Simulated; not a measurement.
# Collinear magnetic orders of EuCuAs

Does EuCuAs prefer parallel or opposed moments?

Calculated with an electronic-structure code; PBEsol with U = 6 eV on Eu f; plane-wave spin-polarised DFT, collinear, default PAW files, self-consistent single point.

The experiments to compare with:

For EuCuAs, hexagonal BeZrSi-type (powder, zero field, 1.5 K), “Interplay between Magnetism and Topology: Large Topological Hall Effect in an Antiferromagnetic Topological Insulator, EuCuAs” (2023, pmc:10273232) gives, by powder neutron diffraction: moment (ordered moment per Eu2+ in the helical phase) 6.95 ± 0.02 μB [refined ordered moment in an incommensurate helical structure, not a collinear state].

Report form: the programs' logs are mostly left out.

### 1. The structure

Symmetry: P6_3/mmc, No. 194, hexagonal system. The conventional cell has a = 4.199 Å, b = 4.199 Å, c = 8.334 Å, α = 90.00°, β = 90.00°, γ = 120.00°. Eu has 6 As at 3.20 Å and 6 Cu at 3.20 Å nearest. Nearest to Cu lie 3 As at 2.42 Å and 6 Eu at 3.20 Å. As has 3 Cu at 2.42 Å and 6 Eu at 3.20 Å nearest. Farther neighbours are not listed.

### 2. Start 1: ferro ++

The density is converged from the given moments; the state reached depends on that start.

All moments start parallel, the simplest order.

File input.yaml:

```yaml
crystal:
  lattice:
    - [4.1987926088, 0.0, 0.0]
    - [-2.0993963044, 3.6362610644, 0.0]
    - [0.0, 0.0, 8.33399635]
  atoms:
    - { symbol: Eu, position: [0.0, 0.0, 0.5], spin: 7.0 }
    - { symbol: Eu, position: [0.0, 0.0, 0.0], spin: 7.0 }
    - { symbol: Cu, position: [0.66666667, 0.33333333, 0.25] }
    - { symbol: Cu, position: [0.33333333, 0.66666667, 0.75] }
    - { symbol: As, position: [0.33333333, 0.66666667, 0.25] }
    - { symbol: As, position: [0.66666667, 0.33333333, 0.75] }
magnetization:
  spin_polarized: true
kpoints:
  mp_grid: { grid: [10, 10, 4] }
hamiltonian:
  xc: pbesol
  hubbard: { sites: [{ species: Eu, l: f, u_eff: 6.0 }] }
scf:
  occupations: { method: fermi_dirac, width: 0.1 }
checkpoint:
  write: ground.run
  compress: false
  write_wavefunctions: false
  write_every: 100000
```

On the command line:

```sh
$ dft run input.yaml --threads 8 --pin off --max-ram 15360MiB --backend cpu --events-out ev --progress --plain --runs-dir out
```

It took 22 s on 8 threads of Intel Xeon Platinum 8259CL at 2.50GHz (Skylake/Cascade Lake), shared host; peak memory 1.2 GiB; 2.4 min of CPU time.

Site moment by atom:

| atom | site moment (μB) |
| --- | --- |
| Eu1 | 6.90 |
| Eu2 | 6.90 |
| Cu3 | -0.02 |
| Cu4 | -0.02 |
| As5 | -0.04 |
| As6 | -0.04 |

The run ends ferromagnetic, with moments up to 6.90 μB.

### 3. Order 2, typed as antiferro +−

Opposed moments come next; the k mesh has the same density, so that energies compare.

input.yaml, as its differences from that of step 2:

```diff
@@ -7,3 +7,3 @@
     - { symbol: Eu, position: [0.0, 0.0, 0.5], spin: 7.0 }
-    - { symbol: Eu, position: [0.0, 0.0, 0.0], spin: 7.0 }
+    - { symbol: Eu, position: [0.0, 0.0, 0.0], spin: -7.0 }
     - { symbol: Cu, position: [0.66666667, 0.33333333, 0.25] }
@@ -26 +26,6 @@
   write_every: 100000
+output:
+  write_density: true
+  write_potential: true
+  elf: true
+  volumetric_format: npy
```

Elapsed: 26 s, on 8 threads; peak memory 1.3 GiB.

Site moment by atom:

| atom | site moment (μB) |
| --- | --- |
| Eu1 | 6.91 |
| Eu2 | -6.91 |
| Cu3 | 0.00 |
| Cu4 | 0.00 |
| As5 | 0.00 |
| As6 | 0.00 |

The run ends antiferromagnetic, with moments up to 6.91 μB, 1.09 meV an atom above the first run in free energy.

Spin density in the ac plane at fractional y = 0.333, with atoms of Cu and As within 0.2 Å of it.

Ten even steps from '0' (-3.74 × 1e-2 e/Å³) to '9' (3.75 × 1e-2 e/Å³), each cell a mean:
```
21012334444433
32223344444443
33333444555444
44344445566544
44444455555554
44444455444554
55555544454445
55555554333445
56666555444455
66776655555556
78887665555566
78997665555566
78987665555566
67776665555566
66666655555555
55555555555555
55555555555555
55555555555555
44444444444444
44444444444444
43333444444444
33223344444443
22112334444433
21002333444433
```
Columns run along a (4.2 Å), rows up along c (8.3 Å). Atoms in or near the plane, at fractional coordinates: Cu at (0.67, 0.25), As at (0.67, 0.75).

Valence density in the ac plane at fractional y = 0.333, with atoms of Cu and As within 0.2 Å of it. It is the smooth field of the valence electrons, not physical close to the nuclei.

Ten steps, logarithmic in the rise over the least value, from '0' (0 e/Å³) to '9' (52 e/Å³), each cell a mean:
```
00000000000000
00000000000000
00000000010000
00000001222100
00000012565310
00000013787511
00000013676410
00000011343210
00000000111100
00000000000000
00000000000000
00000000000000
00000000000000
00000000000000
00000000000000
00000000222100
00000012576410
00000013898510
00000013787510
00000001344200
00000000010000
00000000000000
00000000000000
00000000000000
```
Columns run along a (4.2 Å), rows up along c (8.3 Å). Atoms in or near the plane, at fractional coordinates: Cu at (0.67, 0.25), As at (0.67, 0.75).

ELF in the ac plane at fractional y = 0.333, with atoms of Cu and As within 0.2 Å of it. It is the smooth field of the valence electrons, not physical close to the nuclei.

Values, 24 rows by 14 columns, each cell a mean:
```
0.09 0.15 0.21 0.18 0.10 0.06 0.09 0.18 0.32 0.36 0.33 0.24 0.11 0.06
0.08 0.09 0.11 0.10 0.08 0.10 0.25 0.44 0.61 0.65 0.62 0.53 0.29 0.14
0.16 0.11 0.09 0.10 0.14 0.25 0.51 0.65 0.71 0.72 0.71 0.69 0.55 0.34
0.31 0.21 0.18 0.19 0.28 0.45 0.64 0.67 0.66 0.64 0.65 0.67 0.66 0.54
0.41 0.29 0.25 0.26 0.37 0.55 0.65 0.61 0.41 0.29 0.37 0.55 0.65 0.61
0.43 0.29 0.25 0.26 0.38 0.56 0.63 0.54 0.23 0.21 0.20 0.42 0.63 0.62
0.42 0.29 0.25 0.26 0.38 0.56 0.64 0.57 0.30 0.21 0.26 0.48 0.64 0.61
0.37 0.26 0.23 0.24 0.34 0.51 0.65 0.65 0.57 0.51 0.55 0.63 0.66 0.59
0.22 0.14 0.12 0.13 0.19 0.34 0.59 0.68 0.70 0.70 0.70 0.70 0.62 0.44
0.10 0.08 0.09 0.09 0.09 0.15 0.35 0.56 0.68 0.71 0.69 0.62 0.41 0.21
0.08 0.12 0.16 0.14 0.09 0.07 0.14 0.28 0.45 0.50 0.46 0.36 0.17 0.08
0.10 0.18 0.25 0.22 0.12 0.06 0.06 0.11 0.18 0.21 0.19 0.14 0.07 0.05
0.09 0.15 0.20 0.18 0.10 0.06 0.06 0.09 0.12 0.13 0.13 0.10 0.06 0.06
0.08 0.10 0.11 0.11 0.09 0.08 0.11 0.15 0.18 0.18 0.18 0.17 0.12 0.09
0.17 0.15 0.15 0.15 0.16 0.19 0.20 0.20 0.19 0.19 0.19 0.20 0.20 0.20
0.35 0.36 0.36 0.36 0.36 0.32 0.22 0.18 0.20 0.21 0.20 0.18 0.21 0.28
0.47 0.54 0.54 0.54 0.50 0.36 0.19 0.20 0.34 0.49 0.39 0.24 0.18 0.28
0.50 0.57 0.57 0.57 0.53 0.36 0.18 0.22 0.58 0.85 0.69 0.32 0.18 0.27
0.49 0.55 0.56 0.56 0.51 0.36 0.18 0.21 0.46 0.69 0.54 0.28 0.18 0.27
0.43 0.47 0.47 0.47 0.44 0.35 0.21 0.18 0.23 0.28 0.25 0.20 0.19 0.29
0.24 0.22 0.21 0.22 0.24 0.25 0.23 0.20 0.18 0.19 0.19 0.19 0.22 0.24
0.10 0.10 0.11 0.10 0.10 0.11 0.15 0.18 0.19 0.19 0.19 0.19 0.16 0.13
0.08 0.12 0.16 0.14 0.09 0.06 0.08 0.11 0.14 0.15 0.15 0.13 0.08 0.06
0.10 0.18 0.24 0.22 0.12 0.06 0.05 0.08 0.13 0.15 0.14 0.10 0.06 0.05
```
Columns run along a (4.2 Å), rows up along c (8.3 Å). Atoms in or near the plane, at fractional coordinates: Cu at (0.67, 0.25), As at (0.67, 0.75).

### 4. Start 3: antiferro q=(0,1/2,0) +−+−

Wavevectors q are in fractions of the reciprocal vectors of the first cell as typed.

The cell is doubled to 12 atoms to hold this order.

input.yaml, the sections that differ from step 3:

```yaml
crystal:
  lattice:
    - [4.1987926088, 0.0, 0.0]
    - [-4.1987926088, 7.2725221288, 0.0]
    - [0.0, 0.0, 8.33399635]
  atoms:
    - { symbol: Eu, position: [0.0, 0.0, 0.5], spin: 7.0 }
    - { symbol: Eu, position: [0.0, 0.5, 0.5], spin: -7.0 }
    - { symbol: Eu, position: [0.0, 0.0, 0.0], spin: 7.0 }
    - { symbol: Eu, position: [0.0, 0.5, 0.0], spin: -7.0 }
    - { symbol: Cu, position: [0.66666667, 0.166666665, 0.25] }
    - { symbol: Cu, position: [0.66666667, 0.666666665, 0.25] }
    - { symbol: Cu, position: [0.33333333, 0.333333335, 0.75] }
    - { symbol: Cu, position: [0.33333333, 0.833333335, 0.75] }
    - { symbol: As, position: [0.33333333, 0.333333335, 0.25] }
    - { symbol: As, position: [0.33333333, 0.833333335, 0.25] }
    - { symbol: As, position: [0.66666667, 0.166666665, 0.75] }
    - { symbol: As, position: [0.66666667, 0.666666665, 0.75] }
kpoints:
  mp_grid: { grid: [10, 5, 4] }
# magnetization, hamiltonian, scf, checkpoint: as in step 3
# output: removed
```

The job ended after 2.2 min (8 threads; peak memory 3.8 GiB).

Site moment by atom:

| atom | site moment (μB) |
| --- | --- |
| Eu1 | 6.90 |
| Eu2 | -6.90 |
| Eu3 | 6.90 |
| Eu4 | -6.90 |
| Cu5 | 0.00 |
| Cu6 | 0.00 |
| Cu7 | 0.00 |
| Cu8 | 0.00 |
| As9 | 0.01 |
| As10 | -0.01 |
| As11 | -0.01 |
| As12 | 0.01 |

The run ends antiferromagnetic, with moments up to 6.90 μB, 1.85 meV an atom above the first run in free energy.

### 5. Run 4 (antiferro q=(0,1/2,1/2) +−+−)

This order needs a doubled cell of 12 atoms.

This run holds the same structure in another cell (c 8.334 → 9.332 Å, α 90.0 → 63.3°, β 90.0 → 103.0°).

input.yaml, the sections that differ from step 4:

```yaml
crystal:
  lattice:
    - [4.1987926088, 0.0, 0.0]
    - [-4.1987926088, 7.2725221288, 0.0]
    - [-2.0993963044, 3.6362610644, 8.33399635]
  atoms:
    - { symbol: Eu, position: [0.0, 0.75, 0.5], spin: 7.0 }
    - { symbol: Eu, position: [0.0, 0.25, 0.5], spin: -7.0 }
    - { symbol: Eu, position: [0.0, 0.0, 0.0], spin: 7.0 }
    - { symbol: Eu, position: [0.0, 0.5, 0.0], spin: -7.0 }
    - { symbol: Cu, position: [0.66666667, 0.041666665, 0.25] }
    - { symbol: Cu, position: [0.66666667, 0.541666665, 0.25] }
    - { symbol: Cu, position: [0.33333333, 0.958333335, 0.75] }
    - { symbol: Cu, position: [0.33333333, 0.458333335, 0.75] }
    - { symbol: As, position: [0.33333333, 0.208333335, 0.25] }
    - { symbol: As, position: [0.33333333, 0.708333335, 0.25] }
    - { symbol: As, position: [0.66666667, 0.791666665, 0.75] }
    - { symbol: As, position: [0.66666667, 0.291666665, 0.75] }
kpoints:
  mp_grid: { grid: [9, 9, 9] }
# magnetization, hamiltonian, scf, checkpoint: as in step 4
```

Wall time 4.9 min (8 threads); peak memory 7.9 GiB.

The run was cut off at its time limit.

The program's message: “Error: SIGTERM received: cancelled by the caller after 4 completed SCF iterations”

### 6. Run 5 (antiferro q=(0,1/2,0) +−−+)

The cell is doubled to 12 atoms to hold this order.

input.yaml, the sections that differ from step 5:

```yaml
crystal:
  lattice:
    - [4.1987926088, 0.0, 0.0]
    - [-4.1987926088, 7.2725221288, 0.0]
    - [0.0, 0.0, 8.33399635]
  atoms:
    - { symbol: Eu, position: [0.0, 0.0, 0.5], spin: 7.0 }
    - { symbol: Eu, position: [0.0, 0.5, 0.5], spin: -7.0 }
    - { symbol: Eu, position: [0.0, 0.0, 0.0], spin: -7.0 }
    - { symbol: Eu, position: [0.0, 0.5, 0.0], spin: 7.0 }
    - { symbol: Cu, position: [0.66666667, 0.166666665, 0.25] }
    - { symbol: Cu, position: [0.66666667, 0.666666665, 0.25] }
    - { symbol: Cu, position: [0.33333333, 0.333333335, 0.75] }
    - { symbol: Cu, position: [0.33333333, 0.833333335, 0.75] }
    - { symbol: As, position: [0.33333333, 0.333333335, 0.25] }
    - { symbol: As, position: [0.33333333, 0.833333335, 0.25] }
    - { symbol: As, position: [0.66666667, 0.166666665, 0.75] }
    - { symbol: As, position: [0.66666667, 0.666666665, 0.75] }
kpoints:
  mp_grid: { grid: [10, 5, 4] }
# magnetization, hamiltonian, scf, checkpoint: as in step 5
```

Elapsed: 2 min, on 8 threads; peak memory 3.8 GiB.

The run ends antiferromagnetic, with moments up to 6.90 μB, 2.16 meV an atom above the first run in free energy.

### 7. Order 6, typed as antiferro q=(0,0,1/2) +−+−

This order needs a doubled cell of 12 atoms.

This run holds the same structure in another cell (b 8.398 → 4.199 Å, c 8.334 → 16.668 Å).

input.yaml, the sections that differ from step 6:

```yaml
crystal:
  lattice:
    - [4.1987926088, 0.0, 0.0]
    - [-2.0993963044, 3.6362610644, 0.0]
    - [0.0, 0.0, 16.6679927]
  atoms:
    - { symbol: Eu, position: [0.0, 0.0, 0.25], spin: 7.0 }
    - { symbol: Eu, position: [0.0, 0.0, 0.75], spin: -7.0 }
    - { symbol: Eu, position: [0.0, 0.0, 0.0], spin: 7.0 }
    - { symbol: Eu, position: [0.0, 0.0, 0.5], spin: -7.0 }
    - { symbol: Cu, position: [0.66666667, 0.33333333, 0.125] }
    - { symbol: Cu, position: [0.66666667, 0.33333333, 0.625] }
    - { symbol: Cu, position: [0.33333333, 0.66666667, 0.375] }
    - { symbol: Cu, position: [0.33333333, 0.66666667, 0.875] }
    - { symbol: As, position: [0.33333333, 0.66666667, 0.125] }
    - { symbol: As, position: [0.33333333, 0.66666667, 0.625] }
    - { symbol: As, position: [0.66666667, 0.33333333, 0.375] }
    - { symbol: As, position: [0.66666667, 0.33333333, 0.875] }
kpoints:
  mp_grid: { grid: [10, 10, 2] }
# magnetization, hamiltonian, scf, checkpoint: as in step 6
```

Run time: 85 s. Hardware: 8 threads; peak memory 3.1 GiB; 11 min of CPU time.

The run ends antiferromagnetic, with moments up to 6.91 μB, 0.524 meV an atom above the first run in free energy.

### 8. The states side by side

Lowest of the starts tried; no proof of the ground state. Ranking, by row:

```
               typed order        final state  order kept  energy over the lowest (meV an atom)  energy (meV a magnetic atom)  largest moment (μB)  net moment (μB a cell)  atoms
                  ferro ++      ferromagnetic         yes                                     0                             0                6.902                   14.05      6
antiferro q=(0,0,1/2) +-+-  antiferromagnetic         yes                                 0.524                         1.573                6.906                       0     12
              antiferro +-  antiferromagnetic         yes                                 1.087                         3.261                6.908                       0      6
antiferro q=(0,1/2,0) +-+-  antiferromagnetic         yes                                 1.855                         5.564                6.901                       0     12
antiferro q=(0,1/2,0) +--+  antiferromagnetic         yes                                 2.164                         6.493                6.899                       0     12
```

### 9. Check by the couplings

Couplings from a run on the lowest state (constrained moments), the nearest shells, then any above a tenth of the largest J:

| pair | distance (Å) | mean J (meV) | range within the shell (meV) |
| --- | --- | --- | --- |
| Eu–Eu | 4.17 | 0.361 | 0 |
| Eu–Eu | 4.20 | 0.547 | 0 |
| Eu–Eu | 5.92 | 0.00416 | 0 |
| Eu–Eu | 7.27 | -0.0178 | 0 |
| Eu–Eu | 8.33 | 0.0205 | 0 |
| Eu–Eu | 8.38 | 0.0614 | 0 |
| Eu–Eu | 8.40 | 0.0370 | 0 |
| Eu–Eu | 9.33 | 0.00158 | 0 |

With E = −Σ J e·e over ordered pairs, summed pair by pair out to 11.83 Å, the orders cost (meV a magnetic atom):

```
               typed order  self-consistent  from the couplings
                  ferro ++              0.0                 0.0
antiferro q=(0,0,1/2) +-+-              1.6                 1.5
              antiferro +-              3.3                 3.1
antiferro q=(0,1/2,0) +-+-              5.6                 5.3
antiferro q=(0,1/2,0) +--+              6.5                 6.4
```

### 10. Summary of results

| Property | Result |
| --- | --- |
| lowest state found | ferromagnetic (typed ferro ++) |
| largest site moment in that state | 6.90 μB |
| net moment a cell in that state | 14.1 μB |
| next state | antiferromagnetic, 1.57 meV a magnetic atom higher |

Of the runs that finished, the ferromagnetic state from the start «ferro ++» lies lowest, with moments up to 6.90 μB, 1.6 meV a magnetic atom below the next, an antiferromagnetic state. The two lowest states lie so close that the mesh, the functional or spin–orbit coupling could swap them. The moments on Eu change by no more than 1 % between the orders, so they keep their size. The couplings rank the orders as the self-consistent runs do; the largest miss is 0.244 meV, on an order at 5.56 meV. Not in the ranking, since the run did not finish: «antiferro q=(0,1/2,1/2) +−+−». These are free energies at a smearing of 0.1 eV; extrapolated to zero width the step to the next state is 1.30 meV a magnetic atom.

What this leaves open: Only free energies at a smearing of 0.1 eV are compared; with states at the Fermi level the differences shift at zero width. Only 5 distinct collinear end states were compared; further patterns, canted and longer-period orders are not in the ranking. Computed site moments are spin alone, inside a sphere; measured ones hold the orbital part as well. The cell is a computed entry of a database, at its computed volume; whether it is the phase that this substance takes at low temperature was not checked, so the results belong to this structure alone. The 4f shell is half filled, so it carries no orbital moment to first order.

Computed beside measured:

| quantity | measured | PBEsol with U = 6 eV on Eu f |
| --- | --- | --- |
| moment (Eu) (μB) | 6.95 | 6.90 (-0.7 %) |

Measured values from pmc:10273232 (2023).

Verdict: The moment is off by -0.7 %. No cell relaxation is part of this session.

[Logs and program files are shortened in this print: banners, set-up blocks, solver, clock and traceback lines can be left out without a mark of their own.]

[Logs are printed without paths, hosts, clocks, repeated set-up lines and the standing remarks that a program may print on its own settings, such as how far it seeks lower states.]

[Hosts, paths, dates, database ids (printed as entryN), source tags and the programs' standing remarks are cut or masked in the printed files.]

[Where a cell is said to come from a database of computed structures, the database is the Materials Project.]
